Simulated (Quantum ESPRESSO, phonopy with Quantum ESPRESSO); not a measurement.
# NaF (Fm-3m): phonons against volume, part 7 of 8

Wanted: mode Grüneisen parameters of NaF and a free-energy fit over volumes.

Experimental results on record:
- volume expansion coefficient 95.1 1e-6/K and heat capacity C_P per formula unit 46.9 J/mol/K near room temperature (given in “High-Throughput Prediction of Finite-Temperature Properties using the Quasi-Harmonic Approximation”, 2016, arXiv:1603.06924)
- volume expansion coefficient 102.6 1e-6/K near room temperature (given in “Descriptors for thermal expansion in solids”, 2017, arXiv:1701.03966)

Quantum ESPRESSO 7.5; DFT PBEsol, scalar-relativistic, plane waves, PseudoDojo norm-conserving pseudopotentials.

So far. Step 13 (Ground state at this cell, V/V0 0.985): The run ends at a pressure of 0.76 GPa. Step 14 (Born charges and dielectric tensor): The Born charges sum to zero within 7.9e-4 e; the rest is removed before use. Acoustic frequencies in this log differ from zero by the error of the sum rule, which ph.x does not impose. This version of ph.x has a suspected fault in its gradient-corrected response, so the tensors carry some doubt.

## (15) A displaced supercell

One atom (for the harmonic constants) or a pair of atoms (for the cubic ones) is moved by a few hundredths of an ångström; the forces on all atoms give a column of force constants. The threshold is tight because the forces are small.

System of this step: NaF. Symmetry: Imm2, No. 44, orthorhombic system. The conventional cell has a = 6.512 Å, b = 9.210 Å, c = 6.512 Å, α = 90.00°, β = 90.00°, γ = 90.00°. Na has 6 F at 2.29 to 2.32 Å nearest. Na has 6 F at 2.30 Å nearest. Nearest to Na lie 6 F at 2.30 Å. Nearest to F lie 6 Na at 2.30 Å. Farther neighbours and most contacts between anions are not listed.

The input, disp-00001.in:

```
&CONTROL
  calculation = 'scf'
  prefix      = 'x'
  outdir      = './tmp'
  pseudo_dir  = './pseudo'
  tprnfor     = .true.
  disk_io     = 'none'
/
&SYSTEM
  ibrav       = 0
  nat         = 16
  ntyp        = 2
  ecutwfc     = 88.0
  occupations = 'fixed'
  nbnd        = 66
/
&ELECTRONS
  conv_thr         = 1.0d-11
  mixing_beta      = 0.7
  electron_maxstep = 100
/
ATOMIC_SPECIES
 Na     22.9898  Na.upf
 F      18.9984  F.upf
CELL_PARAMETERS angstrom
     0.000000000    4.604849243    4.604849243
     4.604849243    0.000000000    4.604849243
     4.604849243    4.604849243    0.000000000
ATOMIC_POSITIONS crystal
 Na     0.003071140   0.000000000   0.000000000
 Na     0.500000000   0.000000000   0.000000000
 Na     0.000000000   0.500000000   0.000000000
 Na     0.500000000   0.500000000   0.000000000
 Na     0.000000000   0.000000000   0.500000000
 Na     0.500000000   0.000000000   0.500000000
 Na     0.000000000   0.500000000   0.500000000
 Na     0.500000000   0.500000000   0.500000000
 F      0.250000000   0.250000000   0.250000000
 F      0.750000000   0.250000000   0.250000000
 F      0.250000000   0.750000000   0.250000000
 F      0.750000000   0.750000000   0.250000000
 F      0.250000000   0.250000000   0.750000000
 F      0.750000000   0.250000000   0.750000000
 F      0.250000000   0.750000000   0.750000000
 F      0.750000000   0.750000000   0.750000000
K_POINTS automatic
 3 3 3 0 0 0
```

Command:

```bash
OMP_NUM_THREADS=1 mpirun -n 4 pw.x -nk 4 -in disp-00001.in > disp-00001.out
```

Output:

```text
[banner, memory and clock lines left out]
Program PWSCF v.7.5

     Message from routine setup:
     using ibrav=0 with symmetry is DISCOURAGED, use correct ibrav instead

     G-vector sticks info

     bravais-lattice index     =            0
     lattice parameter (alat)  =      12.3064  a.u.
     unit-cell volume          =    1317.8708 (a.u.)^3
     number of atoms/cell      =           16
     number of atomic types    =            2
     number of electrons       =       128.00
[...]
atom    1 type  1   force =    -0.00000000   -0.00242843   -0.00242843
     atom    2 type  1   force =    -0.00000000    0.00069266    0.00069266
     atom    3 type  1   force =     0.00045205   -0.00007444    0.00024047
[...]
atom   15 type  2   force =     0.00000276    0.00015072    0.00015072
     atom   16 type  2   force =     0.00000236   -0.00005482   -0.00005482

     Total force =     0.003879     Total SCF correction =     0.000001
     Message from routine punch:
     Nothing written, as per user request (disk_io='none')
[key lines of the parts left out:]
!    total energy              =   -1124.87160311 Ry
convergence has been achieved in  12 iterations
```

Elapsed: 80 s, on 4 MPI ranks of Intel Xeon Platinum 8259CL at 2.50GHz (Skylake/Cascade Lake), shared host; 5.4 min of CPU time.

## (16) Lattice dynamics at this volume, V/V0 0.985

This step: DFT PBEsol, scalar-relativistic, plane waves, PseudoDojo norm-conserving pseudopotentials (phonopy with Quantum ESPRESSO 4.10.0 / 7.5).

Wall time 87 s (8 threads); 11 min of CPU time.

Phonopy, LO-TO term from ph.x's tensors. Phonon branches along the path, in cm⁻¹:

| point | branch 1 | branch 2 | branch 3 | branch 4 | branch 5 | branch 6 |
| --- | --- | --- | --- | --- | --- | --- |
| Γ | 0 | 0 | 0 | 255 | 255 | 411 |
| halfway | 109 | 109 | 205 | 263 | 263 | 348 |
| X | 150 | 150 | 264 | 268 | 268 | 289 |
| halfway | 154 | 172 | 257 | 263 | 269 | 287 |
| U | 163 | 220 | 237 | 248 | 270 | 283 |
| jump to K | 163 | 220 | 237 | 248 | 270 | 283 |
| halfway | 128 | 150 | 199 | 221 | 266 | 362 |
| Γ | 0 | 0 | 0 | 255 | 255 | 411 |
| halfway | 116 | 116 | 174 | 241 | 241 | 386 |
| L | 192 | 192 | 202 | 202 | 307 | 309 |
| halfway | 186 | 191 | 234 | 238 | 285 | 287 |
| W | 213 | 213 | 220 | 228 | 279 | 279 |
| halfway | 170 | 177 | 250 | 258 | 271 | 286 |
| X | 150 | 150 | 264 | 268 | 268 | 289 |

The phonon branches as a text plot (rows in cm⁻¹):

```
    403 |**                        *********
    386 |  **                    **         *
    368 |    *                  *            **
    351 |     **                               *
    334 |                     **                *
    317 |       **                               *
    300 |         *         **                   *****
    283 |          ***********                  *     ***********
    266 |  *****************  *******                        ****
    248 |**             *** **     **********  *       *    ***
    231 |       **        **  ** **          ***     ********
    214 |                ********            ** * ***    ***
    197 |     **                *                *** ***** **
    180 |              **  *****            *   *   ***      *
    163 |    *        * ***   ** **            *             ***
    146 |         ******        *            **                 *
    128 |       **              *          *
    111 |  ** **                 ****       *
     94 |    *                   **      ***
     77 |                          **
     60 | ***                      ***   **
     43 |                            *  *
     26 | *                          *  *
      9 |*                            **
         Γ           X  U|K            Γ         L        W     X
```

No mode is imaginary beyond numerical noise along the path. The highest zone-centre mode (no LO–TO term) moved by +3.5 % for a volume change of -1.5 %.

The time given is that of the 2 pw.x runs on displaced cells behind this step, not all of which are shown.

## (17) Ground state at this cell, V/V0 1.03

A tight ground state at this cell gives the energy and pressure of this member.

This step: DFT PBEsol, scalar-relativistic, plane waves, PseudoDojo norm-conserving pseudopotentials (Quantum ESPRESSO 7.5).

System of this step: NaF. Symmetry: Fm-3m, No. 225, cubic system. The conventional cell has a = 4.674 Å, b = 4.674 Å, c = 4.674 Å, α = 90.00°, β = 90.00°, γ = 90.00°. Nearest to Na lie 6 F at 2.34 Å. Nearest to F lie 6 Na at 2.34 Å. Farther neighbours and most contacts between anions are not listed.

The input, scf.in:

```
&CONTROL
  calculation = 'scf'
  prefix      = 'x'
  outdir      = './tmp'
  pseudo_dir  = './pseudo'
  tprnfor     = .true.
  tstress     = .true.
/
&SYSTEM
  ibrav       = 0
  nat         = 2
  ntyp        = 2
  ecutwfc     = 88.0
  occupations = 'fixed'
  nbnd        = 10
/
&ELECTRONS
  conv_thr         = 1.0d-12
  mixing_beta      = 0.7
  electron_maxstep = 100
/
ATOMIC_SPECIES
 Na     22.9898  Na.upf
 F      18.9984  F.upf
CELL_PARAMETERS angstrom
     0.000000000    2.336966134    2.336966134
     2.336966134    0.000000000    2.336966134
     2.336966134    2.336966134    0.000000000
ATOMIC_POSITIONS crystal
 Na     0.000000000   0.000000000   0.000000000
 F      0.500000000   0.500000000   0.500000000
K_POINTS automatic
 8 8 8 0 0 0
```

Command:

```bash
OMP_NUM_THREADS=1 mpirun -n 8 pw.x -nk 8 -in scf.in > scf.out
```

Output:

```text
[banner, memory and clock lines left out]
Program PWSCF v.7.5

     Message from routine setup:
     using ibrav=0 with symmetry is DISCOURAGED, use correct ibrav instead

     G-vector sticks info

     bravais-lattice index     =            0
     lattice parameter (alat)  =       6.2455  a.u.
     unit-cell volume          =     172.2598 (a.u.)^3
     number of atoms/cell      =            2
     number of atomic types    =            2
     number of electrons       =        16.00
[...]
atom    2 type  2   force =     0.00000000   -0.00000000   -0.00000000

     Total force =     0.000000     Total SCF correction =     0.000000

     Computing stress (Cartesian axis) and pressure

          total   stress  (Ry/bohr**3)                   (kbar)     P=      -13.39
  -0.00009103  -0.00000000  -0.00000000          -13.39       -0.00       -0.00
  -0.00000000  -0.00009103  -0.00000000           -0.00      -13.39       -0.00
  -0.00000000  -0.00000000  -0.00009103           -0.00       -0.00      -13.39

     XML data file, charge density, pseudopotentials, collected wavefunctions
[key lines of the parts left out:]
!    total energy              =    -140.60880130 Ry
convergence has been achieved in  11 iterations
```

Elapsed: 3.7 s, on 8 MPI ranks.

The run ends at a pressure of -1.34 GPa.

## (18) Born charges and dielectric tensor

In a polar crystal the Born charges and ε∞ give the long-range dipole term that a finite supercell misses.

The input, ph.in:

```
phonons
&INPUTPH
  prefix = 'x'
  outdir = './tmp'
  fildyn = 'x.dyn'
  tr2_ph = 1.0d-18
  epsil  = .true.
/
0.000000000 0.000000000 0.000000000
```

scf.in is that of step 17.

Command:

```bash
OMP_NUM_THREADS=1 mpirun -n 8 ph.x -nk 8 -in ph.in > ph.out
```

Output:

```text
[banner, memory and clock lines left out]
Program PHONON v.7.5

     ./tmp/x.save/

     IMPORTANT: XC functional enforced from input :
     Exchange-correlation= PBESOL
                           (   1   4  10   8   0   0   0)
     Any further DFT definition will be discarded
     Please, verify this is what you really want

     G-vector sticks info

     Reading collected, re-writing distributed wavefunctions in ./tmp/

     Number and degeneracy of irreps per q-point
       N         xq(1)         xq(2)         xq(3)   N irreps
[...]
freq (    1) =       0.979723 [THz] =      32.680038 [cm-1]
     freq (    2) =       0.979723 [THz] =      32.680038 [cm-1]
     freq (    3) =       0.979723 [THz] =      32.680038 [cm-1]
     freq (    4) =       6.756953 [THz] =     225.387692 [cm-1]
     freq (    5) =       6.756953 [THz] =     225.387692 [cm-1]
     freq (    6) =       6.756953 [THz] =     225.387692 [cm-1]
 **************************************************************************

     Mode symmetry, O_h (m-3m)  point group:

     freq (   1-   3) =         32.7  [cm-1]   --> T_1u G_15  G_4- I
     freq (   4-   6) =        225.4  [cm-1]   --> T_1u G_15  G_4- I
```

Elapsed: 43 s, on 8 MPI ranks; 5.7 min of CPU time.

ε∞:

```
1.89 0.00 0.00
0.00 1.89 0.00
0.00 0.00 1.89
```

The Born charges sum to zero within 7.9e-4 e; the rest is removed before use. Acoustic frequencies in this log differ from zero by the error of the sum rule, which ph.x does not impose. This version of ph.x has a suspected fault in its gradient-corrected response, so the tensors carry some doubt.

## (19) Forces on a displaced cell

One atom (for the harmonic constants) or a pair of atoms (for the cubic ones) is moved by a few hundredths of an ångström; the forces on all atoms give a column of force constants. The threshold is tight because the forces are small.

System of this step: NaF. Symmetry: Imm2, No. 44, orthorhombic system. Conventional cell: a = 6.610 Å, b = 9.348 Å, c = 6.610 Å, α = 90.00°, β = 90.00°, γ = 90.00°. Na has 6 F at 2.32 to 2.35 Å nearest. Nearest to Na lie 6 F at 2.34 Å. Na has 6 F at 2.34 Å nearest. F has 6 Na at 2.34 Å nearest. Farther neighbours and most contacts between anions are not listed.

disp-00001.in, as its differences from that of step 15:

```diff
@@ -25,7 +25,7 @@
 CELL_PARAMETERS angstrom
-     0.000000000    4.604849243    4.604849243
-     4.604849243    0.000000000    4.604849243
-     4.604849243    4.604849243    0.000000000
+     0.000000000    4.673932268    4.673932268
+     4.673932268    0.000000000    4.673932268
+     4.673932268    4.673932268    0.000000000
 ATOMIC_POSITIONS crystal
- Na     0.003071140   0.000000000   0.000000000
+ Na     0.003025747   0.000000000   0.000000000
  Na     0.500000000   0.000000000   0.000000000
```

Command:

```bash
OMP_NUM_THREADS=1 mpirun -n 4 pw.x -nk 4 -in disp-00001.in > disp-00001.out
```

Output:

```text
[banner, memory and clock lines left out]
Program PWSCF v.7.5

     Message from routine setup:
     using ibrav=0 with symmetry is DISCOURAGED, use correct ibrav instead

     G-vector sticks info

     bravais-lattice index     =            0
     lattice parameter (alat)  =      12.4910  a.u.
     unit-cell volume          =    1378.0781 (a.u.)^3
     number of atoms/cell      =           16
     number of atomic types    =            2
     number of electrons       =       128.00
[...]
atom    1 type  1   force =    -0.00000000   -0.00213391   -0.00213391
     atom    2 type  1   force =     0.00000000    0.00065981    0.00065981
     atom    3 type  1   force =     0.00043370   -0.00006766    0.00022598
[...]
atom   15 type  2   force =     0.00000167    0.00015942    0.00015942
     atom   16 type  2   force =     0.00000223   -0.00005139   -0.00005139

     Total force =     0.003426     Total SCF correction =     0.000000
     Message from routine punch:
     Nothing written, as per user request (disk_io='none')
[key lines of the parts left out:]
!    total energy              =   -1124.87025960 Ry
convergence has been achieved in  14 iterations
```

The job ended after 92 s (4 MPI ranks).

## (20) Lattice dynamics at this volume, V/V0 1.03

This step: DFT PBEsol, scalar-relativistic, plane waves, PseudoDojo norm-conserving pseudopotentials (phonopy with Quantum ESPRESSO 4.10.0 / 7.5).

Elapsed: 93 s, on 8 threads.

No mode is imaginary beyond numerical noise along the path. The highest zone-centre mode (no LO–TO term) moved by -6.7 % for a volume change of +3.0 %.

The time given is that of the 2 pw.x runs on displaced cells behind this step, not all of which are shown.

## (21) Self-consistent run, V/V0 0.97

A tight ground state at this cell gives the energy and pressure of this member.

This step: DFT PBEsol, scalar-relativistic, plane waves, PseudoDojo norm-conserving pseudopotentials (Quantum ESPRESSO 7.5).

System of this step: NaF. The structure is cubic, space group Fm-3m (No. 225). The conventional cell has a = 4.581 Å, b = 4.581 Å, c = 4.581 Å, α = 90.00°, β = 90.00°, γ = 90.00°. Na has 6 F at 2.29 Å nearest. Nearest to F lie 6 Na at 2.29 Å. Farther neighbours and most contacts between anions are not listed.

scf.in, as its differences from that of step 18:

```diff
@@ -25,5 +25,5 @@
 CELL_PARAMETERS angstrom
-     0.000000000    2.336966134    2.336966134
-     2.336966134    0.000000000    2.336966134
-     2.336966134    2.336966134    0.000000000
+     0.000000000    2.290677353    2.290677353
+     2.290677353    0.000000000    2.290677353
+     2.290677353    2.290677353    0.000000000
 ATOMIC_POSITIONS crystal
```

Command:

```bash
OMP_NUM_THREADS=1 mpirun -n 8 pw.x -nk 8 -in scf.in > scf.out
```

Output:

```text
[banner, memory and clock lines left out]
Program PWSCF v.7.5

     Message from routine setup:
     using ibrav=0 with symmetry is DISCOURAGED, use correct ibrav instead

     G-vector sticks info

     bravais-lattice index     =            0
     lattice parameter (alat)  =       6.1218  a.u.
     unit-cell volume          =     162.2252 (a.u.)^3
     number of atoms/cell      =            2
     number of atomic types    =            2
     number of electrons       =        16.00
[...]
atom    2 type  2   force =     0.00000000    0.00000000    0.00000000

     Total force =     0.000000     Total SCF correction =     0.000000

     Computing stress (Cartesian axis) and pressure

          total   stress  (Ry/bohr**3)                   (kbar)     P=       15.89
   0.00010805  -0.00000000  -0.00000000           15.89       -0.00       -0.00
  -0.00000000   0.00010805  -0.00000000           -0.00       15.89       -0.00
  -0.00000000  -0.00000000   0.00010805           -0.00       -0.00       15.89

     XML data file, charge density, pseudopotentials, collected wavefunctions
[key lines of the parts left out:]
!    total energy              =    -140.60876898 Ry
convergence has been achieved in  11 iterations
```

Wall time 3.7 s (8 MPI ranks); 28 s of CPU time.

The run ends at a pressure of 1.59 GPa.

## (22) Born charges and dielectric tensor

In a polar crystal the Born charges and ε∞ give the long-range dipole term that a finite supercell misses.

ph.in is that of step 18.

scf.in is that of step 21.

Command:

```bash
OMP_NUM_THREADS=1 mpirun -n 8 ph.x -nk 8 -in ph.in > ph.out
```

Output:

```text
[banner, memory and clock lines left out]
Program PHONON v.7.5

     ./tmp/x.save/

     IMPORTANT: XC functional enforced from input :
     Exchange-correlation= PBESOL
                           (   1   4  10   8   0   0   0)
     Any further DFT definition will be discarded
     Please, verify this is what you really want

     G-vector sticks info

     Reading collected, re-writing distributed wavefunctions in ./tmp/

     Number and degeneracy of irreps per q-point
       N         xq(1)         xq(2)         xq(3)   N irreps
[...]
freq (    1) =       0.922574 [THz] =      30.773773 [cm-1]
     freq (    2) =       0.922574 [THz] =      30.773773 [cm-1]
     freq (    3) =       0.922574 [THz] =      30.773773 [cm-1]
     freq (    4) =       7.793411 [THz] =     259.960212 [cm-1]
     freq (    5) =       7.793411 [THz] =     259.960212 [cm-1]
     freq (    6) =       7.793411 [THz] =     259.960212 [cm-1]
 **************************************************************************

     Mode symmetry, O_h (m-3m)  point group:

     freq (   1-   3) =         30.8  [cm-1]   --> T_1u G_15  G_4- I
     freq (   4-   6) =        260.0  [cm-1]   --> T_1u G_15  G_4- I
```

Wall time 42 s (8 MPI ranks); 5.6 min of CPU time.

The Born charges sum to zero within 7.9e-4 e; the rest is removed before use. Acoustic frequencies in this log differ from zero by the error of the sum rule, which ph.x does not impose. This version of ph.x has a suspected fault in its gradient-corrected response, so the tensors carry some doubt.

## (23) A displaced supercell

One atom (for the harmonic constants) or a pair of atoms (for the cubic ones) is moved by a few hundredths of an ångström; the forces on all atoms give a column of force constants. The threshold is tight because the forces are small.

System of this step: NaF. The structure is orthorhombic, space group Imm2 (No. 44). Conventional cell: a = 6.479 Å, b = 9.163 Å, c = 6.479 Å, α = 90.00°, β = 90.00°, γ = 90.00°. Na has 6 F at 2.28 to 2.30 Å nearest. Nearest to Na lie 6 F at 2.29 Å. Na has 6 F at 2.29 Å nearest. F has 6 Na at 2.29 Å nearest. Farther neighbours and most contacts between anions are not listed.

disp-00001.in, as its differences from that of step 19:

```diff
@@ -25,7 +25,7 @@
 CELL_PARAMETERS angstrom
-     0.000000000    4.673932268    4.673932268
-     4.673932268    0.000000000    4.673932268
-     4.673932268    4.673932268    0.000000000
+     0.000000000    4.581354706    4.581354706
+     4.581354706    0.000000000    4.581354706
+     4.581354706    4.581354706    0.000000000
 ATOMIC_POSITIONS crystal
- Na     0.003025747   0.000000000   0.000000000
+ Na     0.003086889   0.000000000   0.000000000
  Na     0.500000000   0.000000000   0.000000000
```

Command:

```bash
OMP_NUM_THREADS=1 mpirun -n 4 pw.x -nk 4 -in disp-00001.in > disp-00001.out
```

Output:

```text
[banner, memory and clock lines left out]
Program PWSCF v.7.5

     Message from routine setup:
     using ibrav=0 with symmetry is DISCOURAGED, use correct ibrav instead

     G-vector sticks info

     bravais-lattice index     =            0
     lattice parameter (alat)  =      12.2436  a.u.
     unit-cell volume          =    1297.8017 (a.u.)^3
     number of atoms/cell      =           16
     number of atomic types    =            2
     number of electrons       =       128.00
[...]
atom    1 type  1   force =    -0.00000000   -0.00253912   -0.00253912
     atom    2 type  1   force =    -0.00000000    0.00070454    0.00070454
     atom    3 type  1   force =     0.00045864   -0.00007691    0.00024576
[...]
atom   15 type  2   force =     0.00000317    0.00014725    0.00014725
     atom   16 type  2   force =     0.00000240   -0.00005602   -0.00005602

     Total force =     0.004053     Total SCF correction =     0.000000
     Message from routine punch:
     Nothing written, as per user request (disk_io='none')
[key lines of the parts left out:]
!    total energy              =   -1124.86999979 Ry
convergence has been achieved in  12 iterations
```

The job ended after 80 s (4 MPI ranks).

[end of part 7 of 8]

[Logs are printed without paths, hosts, clocks, repeated set-up lines and the standing remarks that a program may print on its own settings, such as how far it seeks lower states.]

[Hosts, paths, dates, database ids (printed as entryN), source tags and the programs' standing remarks are cut or masked in the printed files.]

[A step with changed settings may run another functional than the one named; its input shows which.]

[Pressures of single members of a volume series are the stress at the run's cutoff; with an incomplete basis they can lie off −dE/dV of the same runs, and they are not shown converged.]
